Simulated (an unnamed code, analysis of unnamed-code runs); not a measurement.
# A hop of O in YPO4 (I4_1/amd), charge +2, part 2 of 4

How high is the barrier when O changes place in YPO4 (I4_1/amd)? The case: V_O hop (2.6 Å), charge +2, in a cell of 48 host atoms with 1 O taken out.

unnamed code; plane-wave PAW DFT, PBEsol; nudged elastic band between two relaxed defect structures at fixed charge in a uniform background.

So far. Step 2 (Relaxation of the start point, charge +2): Among the atoms that came to bonding distance: O44–P12 1.72 Å (from 3.33).

## Step 3: Relaxation of the end point, charge +2

Level of this step: plane-wave PAW DFT, PBEsol; relaxation of all atoms of a defect supercell at fixed charge in a uniform background (unnamed code).

The end point is relaxed in the same cell and settings, so that the two energies compare. Atoms more than 3.2 Å from the middle of the hop start where the first relaxation left them, the nearer ones on or close to their ideal places, with small random displacements.

qp2_c48k1s.end/input.yaml

```yaml
crystal:
  lattice:
    - [0.0, 6.89167275, 6.00136915]
    - [6.89167275, 0.0, 6.00136915]
    - [6.89167275, 6.89167275, 0.0]
  atoms:
    - { symbol: "Y", position: [-0.00032896, -0.01152519, 0.00012871] }
    - { symbol: "Y", position: [0.2520827, 0.25602827, 0.2502076] }
    - { symbol: "Y", position: [0.49205685, 0.51409768, 0.50767414] }
    - { symbol: "Y", position: [0.74929542, 0.75884954, 0.74727392] }
    - { symbol: "Y", position: [0.125, 0.625, 0.875] }
    - { symbol: "Y", position: [0.37301869, 0.87556855, 0.12784884] }
    - { symbol: "Y", position: [0.625, 0.125, 0.375] }
    - { symbol: "Y", position: [0.87150655, 0.37705717, 0.6264688] }
    - { symbol: P, position: [0.12277987, 0.62634974, 0.38023667] }
    - { symbol: P, position: [0.3788166, 0.87935392, 0.62063393] }
    - { symbol: P, position: [0.619378, 0.12974862, 0.87691663] }
    - { symbol: P, position: [0.875, 0.375, 0.125] }
    - { symbol: P, position: [-0.00196643, 0.01096477, 0.49395181] }
    - { symbol: P, position: [0.24889048, 0.22441547, 0.75056658] }
    - { symbol: P, position: [0.50516622, 0.50376714, 0.00115088] }
    - { symbol: P, position: [0.75041937, 0.74356975, 0.24902589] }
    - { symbol: O, position: [0.09050098, 0.23234039, 0.73141805] }
    - { symbol: O, position: [0.33568094, 0.51096319, 0.99489115] }
    - { symbol: O, position: [0.5847557, 0.74552215, 0.24189639] }
    - { symbol: O, position: [0.8316684, 0.00708388, 0.49291612] }
    - { symbol: O, position: [0.21136449, 0.88572098, 0.78868903] }
    - { symbol: O, position: [0.45236478, 0.13347416, 0.04706745] }
    - { symbol: O, position: [0.95292188, 0.63305062, 0.54754011] }
    - { symbol: O, position: [0.13334997, 0.45802947, 0.37154518] }
    - { symbol: O, position: [0.38101181, 0.70889602, 0.61843079] }
    - { symbol: O, position: [0.62817612, 0.96326254, 0.86632004] }
    - { symbol: O, position: [0.88208388, 0.2066684, 0.11791612] }
    - { symbol: O, position: [0.00469778, 0.84257834, 0.66345245] }
    - { symbol: O, position: [0.26819507, 0.05505301, 0.90904703] }
    - { symbol: O, position: [0.51549298, 0.33612039, 0.17137515] }
    - { symbol: O, position: [0.75708388, 0.5816684, 0.4183316] }
    - { symbol: O, position: [0.1665904, 1.00146409, 0.32733236] }
    - { symbol: O, position: [0.41669969, 0.26299227, 0.58262409] }
    - { symbol: O, position: [0.67163863, 0.49635751, 0.83246454] }
    - { symbol: O, position: [0.9183316, 0.74291612, 0.0816684] }
    - { symbol: O, position: [-0.291796, 0.382851, 0.291796] }
    - { symbol: O, position: [0.28804683, 0.62046538, 0.39366418] }
    - { symbol: O, position: [0.54724446, 0.87187676, 0.62586425] }
    - { symbol: O, position: [0.78905223, 0.12161589, 0.8826376] }
    - { symbol: O, position: [0.1165904, 0.79352267, 0.21065307] }
    - { symbol: O, position: [0.3727289, 0.04566907, 0.45260049] }
    - { symbol: O, position: [0.60535239, 0.30261697, 0.71188666] }
    - { symbol: O, position: [0.86791612, 0.5433316, 0.9566684] }
    - { symbol: O, position: [0.17578343, 0.3783538, 0.82363116] }
    - { symbol: O, position: [0.49841196, 0.67116393, 0.00883852] }
    - { symbol: O, position: [0.74114855, 0.91180954, 0.25810263] }
    - { symbol: O, position: [0.99291612, 0.1683316, 0.50708388] }
total_charge: 2
basis:
  ecutwfc: 420
  xc_grid: 2
hamiltonian:
  xc: pbesol
kpoints:
  mp_grid: { grid: [1, 1, 1], shift: [0.25, 0.25, 0.25] }
scf:
  occupations: { method: fixed }
  max_iter: 120
output:
  forces: true
relax:
  f_tol: 0.02
  max_steps: 70
  random_displacement: { amplitude: 0.01, seed: 1319 }
```

Started as:

```console
> dft run input.yaml --threads 8 --pin off --max-ram 14131MiB --backend cpu --events-out ev --progress --plain --runs-dir out
```

Numbers of over 12 decimals in the logs are rounded to 6 here.

What it wrote:

```text
[...]
Crystal: 47 atoms, lattice volume = 570.072 Å³
Basis set: ecut = 420 eV, 11153 PW (Γ), exchange–correlation on 128×128×144 points (8 copies of the dense FFT grid, shifted against one another)
Bands: 203, of which v1, the nominal top of the filled ones, is band 156 counted from 1 (155 counted from 0)
Symmetry: 1 space group operations
k-points: 1
[...]
SCF iter   1: F=—  HF=-53747.801427 eV  |F-HF|=—  |Δ(HF+E_count)|=         —  Δρ=1.92e-2  dr2=6.20e0  ethr=1.77e-3  ⟨swp⟩=6.0  Hψ=789  notcnv=0  defer=45
[...]
SCF iter  12: F=-53745.814405 eV  HF=-53745.814413 eV  |F-HF|=7.83e-6  |Δ(HF+E_count)|=   1.55e-7  Δρ=3.99e-5  dr2=9.80e-6  ethr=3.21e-9  ⟨swp⟩=3.0  Hψ=673  notcnv=0
SCF 1 converged in 12 iterations: F = -53745.814405 eV  dr2 = 9.80e-6
[...]
--- Relaxed structure (15 steps of the walk, 15 accepted, 0 SCFs on fresh bases) ---
  F+E_penalty+E_count = -53749.71846373 eV   max|allowed force component| = 6.945e-3 eV/Å
  atoms:
    - { symbol: Y, position: [0.001544, -0.008703, 0.007151] }
    - { symbol: Y, position: [0.259518, 0.235802, 0.265053] }
[...]
- { symbol: Y, position: [0.116483, 0.636025, 0.865563] }
    [... 1 atom left out ...]
    - { symbol: Y, position: [0.623965, 0.102524, 0.399190] }
[...]
- { symbol: P, position: [0.764827, 0.385737, 0.115563] }
[...]
- { symbol: O, position: [0.831726, 0.009925, 0.491593] }
[...]
- { symbol: O, position: [0.870920, 0.202688, 0.121982] }
    [... 3 atoms left out ...]
    - { symbol: O, position: [0.760340, 0.571462, 0.421941] }
    [... 3 atoms left out ...]
    - { symbol: O, position: [0.922235, 0.727218, 0.086841] }
    - { symbol: O, position: [-0.306062, 0.380110, 0.298338] }
    [... 6 atoms left out ...]
    - { symbol: O, position: [0.847454, 0.541183, 0.959880] }
    [... 3 atoms left out ...]
    - { symbol: O, position: [0.993078, 0.178066, 0.496018] }
[key lines of the parts left out:]
SCF converged after 5 iterations
Free energy (F): -53749.718464 eV
Fermi energy:    6.578124 eV
```

It took 39 s on 8 threads of Arm Neoverse V2, shared host; peak memory 0.95 GiB; 4.5 min of CPU time.

Relaxation path:

```csv
step,energy less that of the first step (eV),largest force component (eV/Å)
1,0.0000,3.7820
2,-1.4677,3.5655
3,-2.5723,2.1740
4,-3.1449,1.1434
5,-3.3431,0.8046
6,-3.3772,0.6549
7,-3.4130,0.3080
8,-3.5851,1.4706
9,-3.8108,0.8026
10,-3.8215,1.5086
11,-3.8884,0.2164
12,-3.9013,0.2095
13,-3.9035,0.0512
14,-3.9039,0.0327
15,-3.9041,0.0069
```

The atoms that moved most (Å, from the sites as typed, ahead of the random displacement):

```csv
atom,dx,dy,dz,length
P12,0.010,-0.824,-0.596,1.017
O44,-0.091,0.066,0.576,0.587
O30,-0.044,0.116,0.570,0.583
O29,0.317,0.035,0.053,0.323
O17,0.297,0.063,0.058,0.309
O45,-0.009,-0.284,0.053,0.289
O34,-0.037,-0.263,0.059,0.272
P14,0.232,0.051,0.113,0.263
```

Neighbours of O36 at the end:

```csv
atom,distance (Å)
P12,1.515
Y3,2.301
Y7,2.425
O27,2.438
O30,2.457
O43,2.585
O33,2.739
O19,2.907
O20,2.939
```

Among the atoms that came to bonding distance: O30–P12 1.73 Å (from 3.22).

Read from the output:

- free energy: -53749.7185 eV
- r.m.s. move of the farther half of the atoms: 0.1084 Å
- largest move from the ideal geometry of this structure, a common shift of the far atoms taken out: 1.045 Å

The relaxation gained 3.904 eV and ended with a largest force component of 0.0069 eV/Å. The end lies 0.007 eV below the start.

[end of part 2 of 4]

[Logs are printed without paths, hosts, clocks, repeated set-up lines and the standing remarks that a program may print on its own settings, such as how far it seeks lower states.]

[Hosts, paths, dates, database ids (printed as entryN), source tags and the programs' standing remarks are cut or masked in the printed files.]
